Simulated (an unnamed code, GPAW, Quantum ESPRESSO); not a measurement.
# Bands by layer and vacuum level of monolayer Al2O3, part 7 of 8

Aim: the bands that angle-resolved photoemission would see on monolayer Al2O3, and the vacuum level.

unnamed code, Quantum ESPRESSO 7.5 and GPAW 26.7.0; DFT, LDA, plane-wave PAW, default files, scalar-relativistic (the session's first sound run).

So far. Step 4 (Layer-resolved bands, DOS and potential): The largest force component on a free atom is 0.078 eV/Å. The relaxation held a dispersion term that this run leaves out, so the two needn't agree; the term doesn't enter the levels.

## Step 10: GPAW, plane waves

This step: DFT, LDA, PAW datasets of GPAW, plane waves, scalar-relativistic (GPAW 26.7.0).

GPAW, with its own PAW datasets and plane waves, is a further check on the main run's cell.

Contents of run.py:

```python
import json
import numpy as np
from ase import Atoms
from ase.parallel import paropen
from gpaw import GPAW, PW, FermiDirac, Mixer, MixerDif, setup_paths

atoms = Atoms(['O', 'Al', 'O', 'Al', 'O'],
              cell=[[2.884325, 0.0, 0.0], [-1.442162, 2.497899, 0.0], [0.0, 0.0, 19.151437]],
              scaled_positions=[[0.333333, 0.666667, 0.60497], [0.0, -0.0, 0.571327], [0.666667, 0.333333, 0.5], [0.0, -0.0, 0.428673], [0.333333, 0.666667, 0.39503]],
              pbc=(True, True, True))
params = dict(mode=PW(500),
              xc='LDA',
              kpts={'size': (12, 12, 1), 'gamma': True},
              occupations=FermiDirac(0.02),
              nbands=-8,
              maxiter=200,
              txt='gs.txt',
              mixer=Mixer(0.05, 8, 80))
atoms.calc = calc = GPAW(**params)
atoms.get_potential_energy()
ef = calc.get_fermi_level()
nk, ns = len(calc.get_ibz_k_points()), calc.get_number_of_spins()
out = dict(free=atoms.get_potential_energy(force_consistent=True), ef=ef, nel=calc.get_number_of_electrons(), cell=atoms.cell[:], frac=atoms.get_scaled_positions(wrap=False),
           eig=[[calc.get_eigenvalues(k, s) for k in range(nk)] for s in range(ns)], forces=atoms.get_forces(apply_constraint=False))
out['v'] = calc.get_electrostatic_potential().mean(axis=(0, 1))
out['site_potential'] = calc.get_atomic_electrostatic_potentials()
dos = calc.dos(shift_fermi_level=False)
e = ef + np.arange(-30, 12, 0.05)
out['e'], out['dos'] = e - ef, dos.raw_dos(e, width=0.12)
kpts = [[0.333333, 0.333333, 0.0], [0.316667, 0.316667, 0.0], [0.3, 0.3, 0.0], [0.283333, 0.283333, 0.0], ..., [0.35, 0.3, 0.0]]  # list cut here
bands = calc.fixed_density(kpts=kpts, symmetry='off', txt='bands.txt', convergence={'bands': -2})
out['band_e'] = [[bands.get_eigenvalues(k, s) for k in range(len(kpts))] for s in range(ns)]
bands.write('bands.gpw', mode='all')
with paropen('out.json', 'w') as f:
    json.dump(out, f, default=lambda a: a.tolist())
```

The run is started by

```bash
> OMP_NUM_THREADS=1 mpirun -n 4 gpaw python run.py > run.log
```

Numbers of over 12 decimals in the logs are rounded to 6 here.

Log:

```text
__  _  _
 | _ |_)|_||  |
 |__||  | ||/\| - 26.7.0

units:  Angstrom and eV
cores:  4
OpenMP: True

Versions:

Paths:

Git-hashes:

OMP_NUM_THREADS: 1

Environment variables:
  GPAW_CPUPY:          False
  GPAW_DEBUG:          False
  GPAW_MPI_BACKEND:    cgpaw
  GPAW_MPI_OPTIONS:    None
  GPAW_NO_C_EXTENSION: False
  GPAW_NO_GPU_MPI:     False
  GPAW_TRACE:          False
  GPAW_USE_GPUS:       False

Input parameters:
  mode=PW(ecut=500.0),
  kpts=MonkhorstPack(size=(12, 12, 1), gamma=True),
  maxiter=200,
  mixer=Pulay(name='pulay', nmaxold=8, beta=0.05, weight=80, sigma=0.015, g_ss=None),
  nbands=-8,
  occupations=Occupations(name='fermi-dirac', width=0.02, fixmagmom=False),
  xc=XC(name='LDA')

Diagonalizing LCAO Hamiltonian
Converting LCAO to pw mode

        O
       Al

           O

       Al

Atoms  # Å, Bohr magnetons
|   | symbol |         x |        y |         z |    initial magnetic moments |
|---|--------|-----------|----------|-----------|-----------------------------|
| 0 |      O | -0.000001 | 1.665267 | 11.586045 | ( 0.0000,  0.0000,  0.0000) |
| 1 |     Al |  0.000000 | 0.000000 | 10.941733 | ( 0.0000,  0.0000,  0.0000) |
| 2 |      O |  1.442164 | 0.832632 |  9.575719 | ( 0.0000,  0.0000,  0.0000) |
| 3 |     Al |  0.000000 | 0.000000 |  8.209704 | ( 0.0000,  0.0000,  0.0000) |
| 4 |      O | -0.000001 | 1.665267 |  7.565392 | ( 0.0000,  0.0000,  0.0000) |

Unit cell  # Å
| periodic |         x |        y |         z |   lengths |     angles |
|----------|-----------|----------|-----------|-----------|------------|
|      yes |  2.884325 | 0.000000 |  0.000000 |  2.884325 |  90.000000 |
|      yes | -1.442162 | 2.497899 |  0.000000 |  2.884325 |  90.000000 |
|      yes |  0.000000 | 0.000000 | 19.151437 | 19.151437 | 119.999989 |

Number of symmetries: 2
Symmetry operations  # r_c * U_cc + t_c -> r_c
|   | kind |            matrix            |
|---|------|------------------------------|
| 0 |  E   |  1, 0, 0,  0, 1, 0,  0, 0, 1 |
| 1 |  σ   |  1, 0, 0,  0, 1, 0,  0, 0,-1 |

BZ-sampling:
  Number of BZ points: 144
  Number of IBZ points: 74

  Monkhorst-Pack size: [12, 12, 1]
  Monkhorst-Pack shift: [0.041667, 0.041667, 0.0]

K-points  # in reciprocal-cell coordinates
|     |                                coordinates |     weight |
|-----|--------------------------------------------|------------|
|   0 | ( -0.00000000,  -0.00000000,   0.00000000) | 0.00694444 |
|   1 | ( -0.00000000,   0.08333333,   0.00000000) | 0.01388889 |
|   2 | ( -0.00000000,   0.16666667,   0.00000000) | 0.01388889 |
|   3 | ( -0.00000000,   0.25000000,   0.00000000) | 0.01388889 |
|   4 | ( -0.00000000,   0.33333333,   0.00000000) | 0.01388889 |
|   5 | ( -0.00000000,   0.41666667,   0.00000000) | 0.01388889 |
|   6 | ( -0.00000000,   0.50000000,   0.00000000) | 0.00694444 |
|   7 | (  0.08333333,  -0.41666667,   0.00000000) | 0.01388889 |
|   8 | (  0.08333333,  -0.33333333,   0.00000000) | 0.01388889 |
|   9 | (  0.08333333,  -0.25000000,   0.00000000) | 0.01388889 |
| ... |                                            |            |
|  73 | (  0.50000000,   0.50000000,   0.00000000) | 0.00694444 |

Plane wave coefficients: 3532
Cutoff: 500.0 eV

Spin-components: 1 (collinear spins)
Bands:           20
Projectors:      25
Spin-degeneracy: 2
Datatype:        complex128

  Storage: CPU
  Wave functions: 82_619_520 bytes (20_654_880 per core)
  Projectors: 99_143_424 bytes (24_785_856 per core)

Parallelization:
  kpt:    4
  domain: 1
  band:   1

Density:
  Valence electrons: 24.0
  Components: 1
  Grid points: [ 15  15 100]
  Charge: 0.0  # |e|

Potential:
  Grid points: [ 15  15 100]

species:
  O:
    name:    Oxygen
    Z:       8.0
    valence: 6
    core:    2
    charge:  0.0  # [|e|]
    file:    O.LDA.gz
    compensation charges:
      type: gauss
      rc: 0.21  # [Å]
      lmax: 2
    cutoffs:
      filter: 1.17  # [Å]
      core: 0.83  # [Å]
    projectors
    | kind |    occ | energy [eV] | rcut [Å] |
    |------|--------|-------------|----------|
    |   2s |  2.000 |     -23.752 |    0.688 |
    |   2p |  4.000 |      -9.195 |    0.598 |
    |    s |        |       3.459 |    0.688 |
    |    p |        |      18.016 |    0.598 |
    |    d |        |       0.000 |    0.619 |

    Using partial waves for O as LCAO basis

  Al:
    name:    Aluminium
    Z:       13.0
    valence: 3
    core:    10
    charge:  0.0  # [|e|]
    file:    Al.LDA.gz
    compensation charges:
      type: gauss
      rc: 0.34  # [Å]
      lmax: 2
    cutoffs:
      filter: 1.91  # [Å]
      core: 2.36  # [Å]
    projectors
    | kind |    occ | energy [eV] | rcut [Å] |
    |------|--------|-------------|----------|
    |   3s |  2.000 |      -7.830 |    1.085 |
    |   3p |  1.000 |      -2.783 |    1.085 |
    |    s |        |      19.382 |    1.085 |
    |    p |        |      24.428 |    1.085 |
    |    d |        |       0.000 |    1.085 |

    Using partial waves for Al as LCAO basis

Reference energy: -19240.566820  # eV

eigensolver:
  PPCG
  Converge bands: occupied
  niter=2

density mixing:
  Pulay-Mixer
  Linear mixing parameters: 0.05
  Old densities: 8
  Fourier metric: weight=80, sigma=0.015

occupation numbers:
  Fermi-Dirac:
    width: 0.0200  # eV

poisson solver:
  ecut: 4000.0  # eV

xc functional:
  name: None

convergence criteria:
- Maximum [total energy] change in last 3 cyles: 0.0005 eV / valence electron
- Maximum integral of absolute [dens]ity change: 0.0001 electrons / valence electron
- Maximum integral of absolute [eigenst]ate change: 4e-08 eV^2 / valence electron
maximum number of iterations: 200

SCF iterations
|iter     |      energy | eigst |  dens |
|---------|-------------|-------|-------|
|iter:   1|  -43.091794 | -0.07 |       |
|iter:   2|  -42.167199 | -2.00 | -0.72 |
|iter:   3|  -39.422005 | -0.99 | -0.77 |
|iter:   4|  -39.379515 | -2.65 | -1.20 |
|iter:   5|  -39.348273 | -2.62 | -1.32 |
|iter:   6|  -39.341666 | -2.89 | -1.69 |
|iter:   7|  -39.341639c| -4.74 | -2.51 |
|iter:   8|  -39.340385c| -4.05 | -2.54 |
|iter:   9|  -39.340471c| -4.49 | -2.94 |
|iter:  10|  -39.340260c| -4.69 | -2.84 |
|iter:  11|  -39.340248c| -5.97 | -3.35 |
|iter:  12|  -39.340248c| -7.10 | -3.84 |
|iter:  13|  -39.340247c| -7.46c| -4.15c|

Converged in 13 steps
Energy contributions relative to reference atoms: (reference = -19240.566820)

Energy contributions:
  Kinetic:          33.750297
  Coulomb:         -28.495622
  Zero:              0.069735
  External:          0.000000
  Xc:              -44.664657
  Entropy:          -0.000000
  Spinorbit:         0.000000
  ----------------------------
  Free energy:     -39.340247
  Extrapolated:    -39.340247

dipole moment: (-5.011443, -8.465982, -0.000002)  # |e|*Ang

Fermi level: -3.539
Eigenvalues  # (at kpt = [-0.000, -0.000, 0.000])
| band index |      eig [eV] | occ [0-2] |
|------------|---------------|-----------|
|          0 |       -22.787 |     2.000 |
|        ... |               |           |
|          4 |        -6.173 |     2.000 |
|          5 |        -5.730 |     2.000 |
|          6 |        -5.730 |     2.000 |
|          7 |        -5.439 |     2.000 |
|          8 |        -5.439 |     2.000 |
|          9 |        -4.696 |     2.000 |
|         10 |        -4.696 |     2.000 |
|         11 |        -4.314 |     2.000 |
|         12 |         0.835 |     0.000 |
|         13 |         3.209 |     0.000 |
|         14 |         3.435 |     0.000 |
|         15 |         4.383 |     0.000 |
|         16 |         4.859 |     0.000 |
|         17 |         5.375 |     0.000 |
|         18 |         6.613 |     0.000 |
|         19 |         7.896 |     0.000 |

Gap: 4.866 eV
Transition (v -> c):
  (s=0, k=2, n=11, [-0.00, 0.17, 0.00]) -> (s=0, k=0, n=12, [-0.00, -0.00, 0.00])
Direct/indirect transitions are different
Direct gap: 5.149 eV
Transition at: (s=0, k=0, n=11, [-0.00, -0.00, 0.00])

Forces  # eV/Ang
|        x |        y |        z |
|----------|----------|----------|
|  0.00004 | -0.00006 |  0.20734 |  # O    0
| -0.00004 |  0.00006 | -0.05495 |  # Al   1
| -0.00002 |  0.00001 |  0.00000 |  # O    2
| -0.00004 |  0.00006 |  0.05495 |  # Al   3
|  0.00004 | -0.00006 | -0.20734 |  # O    4

```

Numbers from this step:

- free energy: -39.34 eV
- Fermi energy: -3.539 eV
- gap on the k-mesh: 4.866 eV
- ionisation potential, upper face: 8.535 eV
- upper vacuum level less the lowest empty level (Kohn–Sham affinity): 3.670 eV
- ionisation potential, lower face: 8.535 eV

A(k,E), total over k along the path and E. Zero: valence-band maximum.

Ten even steps from '_' (0.01 eV⁻¹) to '@' (4.28 eV⁻¹), each cell a mean:
```
__________________::__________::..__________________________
____________________::..__..::______________________________
______________________..::..________________________________
____________________________________________________________
____________________________________________________________
____________________________________________________________
____________________________________________________________
____________________________________________________________
____________________________________________________________
________________....____________..__________________________
::::--======--::::----======------------::......::::--::::::
::::--::..::--==++++**********++++++++++********++------::::
==--..__..::------++**@@@@@@**++==--::....::::::----::::--==
__..::++++--==++++##%%******##%%++====------==++==--==::____
::::::::--++==--++==--......----++++==++++++======--..::::::
....::++==::::----..__________..::::==::..______..--==::....
++++==....::----..______________..::..::::..________::++**++
==------------......__________......--__..::::::::::::::--==
--::::::====--::::::::::::::::::::::--==..____________..::--
--======::____________________________..==++--::::--==++==--
__________________________________________..--==----::..____
____________________________________________________________
```
Columns: k along the path (Å⁻¹) from 0 to 3.44; rows upwards: E (eV) from -7.21 to 6.19.

Peaks of A(k,E) at the labelled points: for each region the eleven nearest the zero at most, each over 6 % of that point's highest, and the highest may be left out; weight and spread sum the levels within three half widths or 0.3 eV, so near peaks share levels. Peaks of the spectral function, the first 40 of 56 rows:

```csv
point,weight on,E (eV),A (1/eV),weight near the peak,rms spread of levels (eV)
K,total,-5.79,2.38,1,0
K,total,-5.33,2.437,1,0
K,total,-4.21,3.837,3,0.16
K,total,-2.93,2.265,1,0
K,total,-1.23,3.556,2,0.07
K,total,-0.01,2.2,1,0
K,top,-5.79,0.433,0.166,0
K,top,-5.33,0.716,0.305,0
K,top,-4.17,1.409,1.013,0.132
K,top,-3.99,1.373,1.013,0.132
K,top,-2.93,0.73,0.321,0
K,top,-1.19,1.155,0.619,0.066
K,top,-0.01,0.79,0.361,0
K,middle,-5.79,1.174,0.525,0
K,middle,-5.33,0.596,0.214,0
K,middle,-4.35,1.521,0.728,0.072
K,middle,-2.93,0.757,0.343,0
K,middle,-1.31,1.069,0.509,0.033
K,middle,-0.01,0.49,0.222,0
Γ,total,-5.01,2.152,1,0
Γ,total,-2.13,2.807,3,0.209
Γ,total,-1.69,5.497,4,0.145
Γ,total,-1.43,5.456,4,0.145
Γ,total,-0.67,4.803,3,0.18
Γ,total,-0.31,2.843,3,0.18
Γ,total,4.87,2.13,1,0
Γ,top,-5.01,0.367,0.168,0
Γ,top,-2.13,1.071,1.075,0.213
Γ,top,-1.69,2.007,1.647,0.143
Γ,top,-1.41,2.414,1.647,0.143
Γ,top,-0.67,0.806,0.611,0.191
Γ,top,-0.29,0.842,0.611,0.191
Γ,top,4.87,0.36,0.168,0
Γ,middle,-5.01,0.845,0.395,0
Γ,middle,-1.69,1.177,0.521,0.032
Γ,middle,-0.67,2.978,1.611,0.139
Γ,middle,4.87,1.088,0.512,0
M,total,-6.17,3.105,2,0.093
M,total,-6.09,3.108,2,0.093
M,total,-4.53,2.196,1,0
```

From the valence-band maximum. The planar mean, electrostatic potential by z:

z (Å), planar mean, electrostatic potential (eV) and a bar from the least value:
```
      0.0        8.5 ##############################
      0.5        8.5 ##############################
      1.0        8.5 ##############################
      1.5        8.5 ##############################
      2.0        8.5 ##############################
      2.5        8.5 ##############################
      3.0        8.5 ##############################
      3.5        8.5 ##############################
      4.0        8.5 ##############################
      4.5        8.5 ##############################
      5.0        8.5 ##############################
      5.5        8.5 ##############################
      6.0        8.4 ##############################
      6.5        7.8 #############################
      7.0        4.0 ########################
      7.5      -12.3 ###
      8.0      -13.6 ##
      8.5       -9.2 #######
      9.0       -1.4 #################
      9.5       -8.8 ########
     10.0       -1.9 #################
     10.5       -6.1 ###########
     11.0      -13.5 ##
     11.5      -14.9 
     12.0        0.6 ####################
     12.5        7.2 ############################
     13.0        8.3 ##############################
     13.5        8.5 ##############################
     14.0        8.5 ##############################
     14.5        8.5 ##############################
     15.0        8.5 ##############################
     15.5        8.5 ##############################
     16.0        8.5 ##############################
     16.5        8.5 ##############################
     17.0        8.5 ##############################
     17.5        8.5 ##############################
     18.0        8.5 ##############################
     18.5        8.5 ##############################
     19.0        8.5 ##############################
```

The DOS has structure finer than the step of the table below, so its rows give means over 1 eV, whole bins alone (the curve runs from -20.0 to 7.94 eV). Peaks (eV: height): -16.1: 6.91, -5.7: 3.20, -4.4: 4.42, -3.9: 3.06, -2.9: 5.10, -2.1: 5.66, -0.8: 5.07.

DOS against E, zero at the valence-band maximum; means over each step:

```csv
E (eV),DOS (states/eV/cell)
-19,0.151
-18,0.759
-17,2.42
-16,2.67
-15,0
-14,0
-13,0
-12,0
-11,0
-10,0
-9,0
-8,0
-7,1.5e-4
-6,1.78
-5,1.81
-4,2.14
-3,3.09
-2,3.78
-1,3.43
0,1.98
1,0
2,0
3,0
4,0
5,0.0957
6,0.168
7,0.448
```

Levels are drawn here with a half width of 0.15 eV, so heights of A(k,E) don't compare between steps with other widths.

[end of part 7 of 8]

[Logs are printed without paths, hosts, clocks, repeated set-up lines and the standing remarks that a program may print on its own settings, such as how far it seeks lower states.]

[Hosts, paths, dates, database ids (printed as entryN), source tags and the programs' standing remarks are cut or masked in the printed files.]

[Maps of the electrostatic potential energy from the unnamed code leave out the sawtooth potential of an applied field or a dipole correction, so their vacuum need not be flat; work functions include it.]
